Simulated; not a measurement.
# Band gap of AgCSO3F3 (R-3) from density functionals to GW, part 2 of 2

Aim: the gap of AgCSO3F3 (R-3) at several levels of theory on one structure, with the time that each takes.

Density functionals, hybrids and G0W0, plane waves, PAW. Known limits of the many-body steps: finite bands, screening cutoff and k mesh; no spin-orbit coupling in G0W0; d shells not analysed.

So far. Step 4 (r2SCAN on the 6×6×6 mesh): Over mesh and listed points the gap is 3.214 eV, from k = (0.000, 0.333, -0.333) to k = Γ. The least direct gap found is 3.823 eV, at k = Γ. r2SCAN against PBE: 3.214 − 2.693 = +0.521 eV. The runs also differ in plane-wave cutoff (420 eV and 500 eV), so how much of this comes from the functional alone is not known. Step 5 (HSE06 on the 4×4×4 mesh): Over mesh and listed points the gap is 4.569 eV, from k = (0.000, 0.333, -0.333) to k = Γ.

In doubt: one-shot GW on d or f shells is unsure (steps 6, 7), so the values of those runs are not to be relied on; masses and optical values from hybrid runs of this build are listed as unsure (step 7), which bears on the screening that GW takes from such a start.

## 6. G0W0@PBE, 4×4×4 mesh, 1000 empty bands, screening to 140 eV, PAW set soft_1 files

G0W0 replaces the xc potential by a self-energy built once from the orbitals of the start. Levels are corrected in the window of bands that the input names, at points of the mesh.

This step: G0W0 on PBE, plane waves, PAW; PAW set soft_1.

Input file input.yaml:

```yaml
crystal:
  lattice:
    - [2.656, 1.533442315, 10.8866666667]
    - [-2.656, 1.533442315, 10.8866666667]
    - [0.0, -3.0668846299, 10.8866666667]
  atoms:
    - { symbol: Ag, position: [0.664832546, 0.664832546, 0.664832546] }
    - { symbol: Ag, position: [0.335167454, 0.335167454, 0.335167454] }
    - { symbol: C, position: [0.116461507, 0.116461507, 0.116461507] }
    - { symbol: C, position: [0.883538493, 0.883538493, 0.883538493] }
    - { symbol: S, position: [0.0590977777, 0.0590977777, 0.0590977777] }
    - { symbol: S, position: [0.9409022223, 0.9409022223, 0.9409022223] }
    - { symbol: O, position: [0.7831085878, 0.0394715722, 0.3215094394] }
    - { symbol: O, position: [0.3215094394, 0.7831085878, 0.0394715722] }
    - { symbol: O, position: [0.0394715722, 0.3215094394, 0.7831085878] }
    - { symbol: O, position: [0.2168914122, 0.9605284278, 0.6784905606] }
    - { symbol: O, position: [0.6784905606, 0.2168914122, 0.9605284278] }
    - { symbol: O, position: [0.9605284278, 0.6784905606, 0.2168914122] }
    - { symbol: F, position: [0.348794923, 0.1646414406, 0.8767344618] }
    - { symbol: F, position: [0.8767344618, 0.348794923, 0.1646414406] }
    - { symbol: F, position: [0.1646414406, 0.8767344618, 0.348794923] }
    - { symbol: F, position: [0.651205077, 0.8353585594, 0.1232655382] }
    - { symbol: F, position: [0.1232655382, 0.651205077, 0.8353585594] }
    - { symbol: F, position: [0.8353585594, 0.1232655382, 0.651205077] }
kpoints:
  mp_grid: { grid: [4, 4, 4] }
hamiltonian:
  xc: pbe
  pseudopotentials: { kind: paw, paw: { folder: soft_1 } }
scf:
  occupations: { method: fixed }
gw:
  n_empty_bands: 1000
  ecut_chi: 140.0
  qp_bands: [v4, c4]
  qp_kpoints: band_edges
  screening: { model: contour_deformation }
```

Command:

```
dft run input.yaml --threads 2 --pin off --max-ram 92160MiB --backend cuda --events-out ev --progress --plain --runs-dir out --devices 1 --max-vram 13GiB
```

Numbers of over 12 decimals in the logs are rounded to 6 here.

Log:

```text
GPUs: using 1 of 1 available (devices: 1).
[...]
GPU FFT provider: cuFFT
GPU libraries: cuBLAS 13.8.2, cuFFT 12.4.0, cuSOLVER 12.3.4
Crystal: 18 atoms, lattice volume = 266.037 Å³
Basis set: ecut = 420 eV, 5167 PW (Γ)
Bands: 86, of which v1, the nominal top of the filled ones, is band 68 counted from 1 (67 counted from 0)
Symmetry: 6 space group operations
[...]
k-points: 14 of 64
[...]
0    72      9.1728    -9.9638    -4.3414   -15.8413  0.8153    10.7416    10.7088  root
[...]
13    69      5.5870   -10.7985    -3.6564   -15.4809  0.8265     6.6208     6.6129  root
    13    70      8.5071    -6.9202    -3.6152   -11.6513  0.8471     9.6380     9.6230  root
    13    71      8.9569    -9.9822    -4.1324   -15.6997  0.8221    10.5595    10.5420  root
    13    72      9.0181    -9.3478    -3.8863   -14.7276  0.8251    10.5370    10.5115  root
[key lines of the parts left out:]
SCF converged after 10 iterations
Free energy (F): -25732.355148 eV
Fermi energy:    2.772704 eV
```

It took 6.1 min on 1 × NVIDIA H100 80GB HBM3 (shared by 6 runs) with 2 threads of AMD EPYC 7R13 (Zen 3), shared host; peak memory 5.5 GiB; 11 min of CPU time.

This step gave:

* bands summed: 1068
* RPA ε∞ on this mesh (eigenvalues): 2.278, 2.451, 2.451
* plane waves in the screening matrix: 987
* G0W0 gap over the corrected points: 5.248 eV
* k of the valence top: 0, 0.25, -0.5
* k of the conduction bottom: 0, 0, 0
* starting gap on the mesh: 2.792 eV
* Z at the valence top: 0.7759
* Z at the conduction bottom: 0.8268
* least direct G0W0 gap over the corrected points: 5.927 eV

Over all 14 irreducible mesh points the G0W0 gap is 5.248 eV, from k = (0.000, 0.250, -0.500) to k = Γ. The PBE gap of this run on the mesh is 2.792 eV. The two states that bound the G0W0 gap lie that far apart at the start, so the correction of the gap is 5.248 − 2.792 = +2.456 eV.

## 7. G0W0@HSE06, 4×4×4 mesh, 1000 empty bands, screening to 140 eV, PAW set soft_1 files

This step: G0W0 on HSE06, plane waves, PAW; PAW set soft_1.

Edit input.yaml of step 6 so:

```diff
@@ -27,3 +27,3 @@
 hamiltonian:
-  xc: pbe
+  xc: hse06
   pseudopotentials: { kind: paw, paw: { folder: soft_1 } }
```

Log:

```text
GPUs: using 1 of 1 available (devices: 1).
[...]
GPU FFT provider: cuFFT
GPU libraries: cuBLAS 13.8.2, cuFFT 12.4.0, cuSOLVER 12.3.4
Crystal: 18 atoms, lattice volume = 266.037 Å³
Basis set: ecut = 420 eV, 5167 PW (Γ)
Bands: 86, of which v1, the nominal top of the filled ones, is band 68 counted from 1 (67 counted from 0)
Symmetry: 6 space group operations
[...]
k-points: 14 of 64
[...]
0    71      9.2163    -7.5953    -3.5511   -12.0854  0.8685    10.1609    10.1553  root
     0    72      9.8426    -9.3026    -3.9529   -14.4711  0.8533    11.0688    11.0582  root
[...]
13    69      6.1231    -9.8231    -3.5566   -14.2296  0.8607     6.9765     6.9730  root
    13    70      9.0400    -5.7824    -3.1521    -9.7695  0.8853     9.8787     9.8750  root
    13    71      9.6000    -8.4505    -3.4788   -13.1015  0.8628    10.7806    10.7723  root
    13    72      9.6606    -9.5867    -3.7587   -14.5754  0.8586    10.9022    10.8907  root
[key lines of the parts left out:]
Free energy (F): -25737.545299 eV
Fermi energy:    1.436460 eV
```

The job ended after 16 min (1 × NVIDIA H100 80GB HBM3 (shared by 6 runs) with 2 threads; peak memory 6.7 GiB; 25 min of CPU time).

This step gave:

```
bands summed                                    : 1068
RPA ε∞ on this mesh (eigenvalues)               : 2.017, 2.122, 2.122
plane waves in the screening matrix             : 987
G0W0 gap over the corrected points              : 6.183 eV
k of the valence top                            : 0, 0.25, -0.5
k of the conduction bottom                      : 0, 0, 0
starting gap on the mesh                        : 4.671 eV
Z at the valence top                            : 0.8175
Z at the conduction bottom                      : 0.8608
least direct G0W0 gap over the corrected points : 6.916 eV
```

Over all 14 irreducible mesh points the G0W0 gap is 6.183 eV, from k = (0.000, 0.250, -0.500) to k = Γ. The HSE06 gap of this run on the mesh is 4.671 eV. The two states that bound the G0W0 gap lie that far apart at the start, so the correction of the gap is 6.183 − 4.671 = +1.512 eV. G0W0@HSE06 against G0W0@PBE with 1068 bands: 6.183 − 5.248 = +0.935 eV, with the same mesh, files and cutoffs, and both edges at the same k points.

## 8. Gap and time by level

Each gap is the least one over the points named; times are wall times on shared hosts, not benchmarks. A G0W0 time includes the run's own self-consistent start. Runs with listed points see these and the mesh alone, so an edge that moves elsewhere is missed. Rows marked * are further runs, not shown as steps, whose inputs differ from the G0W0 step on the same start in the columns given; solver thresholds can differ too.

```tsv
level	mesh	files, cutoff	bands summed, screening	points	gap (eV)	valence top	conduction bottom	least direct gap (eV)	time
PBE	6×6×6	soft_1 PAW, 420 eV	-	mesh and path	2.693	(0.000, 0.333, -0.333)	Γ	3.335	14 s
PBE+SOC	6×6×6	soft_1 PAW, 420 eV	-	mesh and listed points	2.671	(0.000, 0.333, -0.333)	Γ	3.209	29 s
r2SCAN	6×6×6	soft_1 PAW, 500 eV	-	mesh and listed points	3.214	(0.000, 0.333, -0.333)	Γ	3.823	17 s
HSE06	4×4×4	soft_1 PAW, 420 eV	-	mesh and listed points	4.569	(0.000, 0.333, -0.333)	Γ	5.316	2.5 min
G0W0@PBE*	4×4×4	soft_1 PAW, 420 eV	232, 42 eV	all 14 irreducible mesh points	5.425	(0.000, 0.250, -0.500)	Γ	6.120	92 s
G0W0@PBE*	4×4×4	soft_1 PAW, 420 eV	533, 84 eV	all 14 irreducible mesh points	5.208	(0.000, 0.250, -0.500)	Γ	5.926	4.3 min
G0W0@PBE	4×4×4	soft_1 PAW, 420 eV	1068, 140 eV	all 14 irreducible mesh points	5.248	(0.000, 0.250, -0.500)	Γ	5.927	6.1 min
G0W0@PBE*	2×2×2	soft_1 PAW, 420 eV	533, 84 eV	all 4 irreducible mesh points	5.339	(0.000, -0.500, -0.500)	Γ	6.048	18 s
G0W0@HSE06	4×4×4	soft_1 PAW, 420 eV	1068, 140 eV	all 14 irreducible mesh points	6.183	(0.000, 0.250, -0.500)	Γ	6.916	16 min
```

## 9. Results

```json
{
  "PBE, over mesh and path": "2.693 eV",
  "PBE+SOC, over mesh and listed points": "2.671 eV",
  "r2SCAN, over mesh and listed points": "3.214 eV",
  "HSE06, over mesh and listed points": "4.569 eV",
  "G0W0@PBE (1068 bands, 4×4×4), over all 14 irreducible mesh points": "5.248 eV",
  "G0W0@HSE06, over all 14 irreducible mesh points": "6.183 eV",
  "known limits": "finite bands, screening cutoff and k mesh; no spin-orbit coupling in G0W0; d shells not analysed"
}
```

What this shows: The rows run from 2.671 eV (PBE+SOC) to 6.183 eV (G0W0@HSE06). They differ in mesh, plane-wave cutoff, bands and screening cutoff of G0W0 and the points over which the gap was sought as well as in level, so only pairs that share these are like for like. PBE+SOC against PBE: 2.671 − 2.693 = −0.022 eV, with the same mesh, set of files (read in its fully relativistic form for the spin-orbit run) and cutoff, and both edges at the same k points. The spin-orbit run sees mesh and listed points alone, so its gap is an upper bound: the coupling can move an edge off these points, and the change over the zone, its sign included where it is small, is not known. G0W0@HSE06 against G0W0@PBE with 1068 bands: 6.183 − 5.248 = +0.935 eV, with the same mesh, files and cutoffs, and both edges at the same k points. G0W0@PBE (1068 bands, 4×4×4) moves the gap of its own start on the mesh by 5.248 − 2.792 = +2.456 eV, between the same two levels. Over mesh and path, PBE puts the valence top at k = (0.000, 0.333, -0.333), where no G0W0 correction was computed. The G0W0 gap over the whole zone is therefore not known from this run; at its settings it can only be equal to or under the 5.248 eV found, and no correction is carried over from another point. For the start itself the gap is 2.693 eV over mesh and path and 2.792 eV on the mesh of the G0W0 run, in runs that differ in mesh (6×6×6 and 4×4×4). G0W0@HSE06 moves the gap of its own start on the mesh by 6.183 − 4.671 = +1.512 eV, between the same two levels. Over mesh and listed points, HSE06 puts the valence top at k = (0.000, 0.333, -0.333), where no G0W0 correction was computed. The G0W0 gap over the whole zone is therefore not known from this run; at its settings it can only be equal to or under the 6.183 eV found, and no correction is carried over from another point. For the start itself the gap is 4.569 eV over mesh and listed points and 4.671 eV on the mesh of the G0W0 run. What spin-orbit coupling does to the G0W0 levels was not computed, so no sum with the G0W0 gap is formed. For G0W0@PBE: from 232 bands and 42 eV to 1068 bands and 140 eV the gap moves by 5.248 − 5.425 = −0.177 eV (rung by rung 5.425, 5.208, 5.248 eV); bands and screening cutoff rise together, so their parts are not told apart. The gap turns back along the series (5.425, 5.208, 5.248 eV), so no line is drawn and the limit is not known. The other G0W0 rows are shown at one basis each (1068 bands), so their distance from the limit is not known here. With the 2×2×2 mesh in place of the 4×4×4 mesh and all else as in the G0W0@PBE row with 533 bands, the gap differs by 5.339 − 5.208 = +0.131 eV, and that of the start by 2.812 − 2.792 = +0.020 eV; an edge lies at another k point, so this need not be the shift of one pair of states. The G0W0 runs are scalar-relativistic. One-shot GW is known to converge slowly in bands for compounds with shallow d shells. The cell holds Ag; the filling of the d shell and its place against the gap were not analysed here. G0W0 is shown with one set of atomic data (soft_1 PAW), so the error from the files is not known here. Failed or unusable runs of this series, left out of the table: G0W0@PBE (4×4×4 mesh, soft_1 PAW files, 420 eV, 1000 empty bands) reached its time limit after 2.3 min.

[Paths, hosts, dates, memory and timing lines, banners, echoed tables and standing remarks are left out of the program output.]

[Logs are printed without paths, hosts, clocks, repeated set-up lines and the standing remarks that a program may print on its own settings, such as how far it seeks lower states.]

[Runs of the session that timed out or met a known fault of the program may be left out.]

[Cells called generated may have been cut or substituted from an entry of the Crystallography Open Database or the Materials Project.]

[Hosts, paths, dates, database ids (printed as entryN), source tags and the programs' standing remarks are cut or masked in the printed files.]

[Where an RPA ε∞ is given, it is that of the G0W0 mesh and is not shown converged in it. Names of k-points follow the symmetry that the program found, which can be lower than the space group named. Band edges on a path are those of the sampled points; other points can move an edge, and change direct to indirect where valleys lie close.]

[Hybrid gaps are those of their k-mesh and are not shown converged in it.]
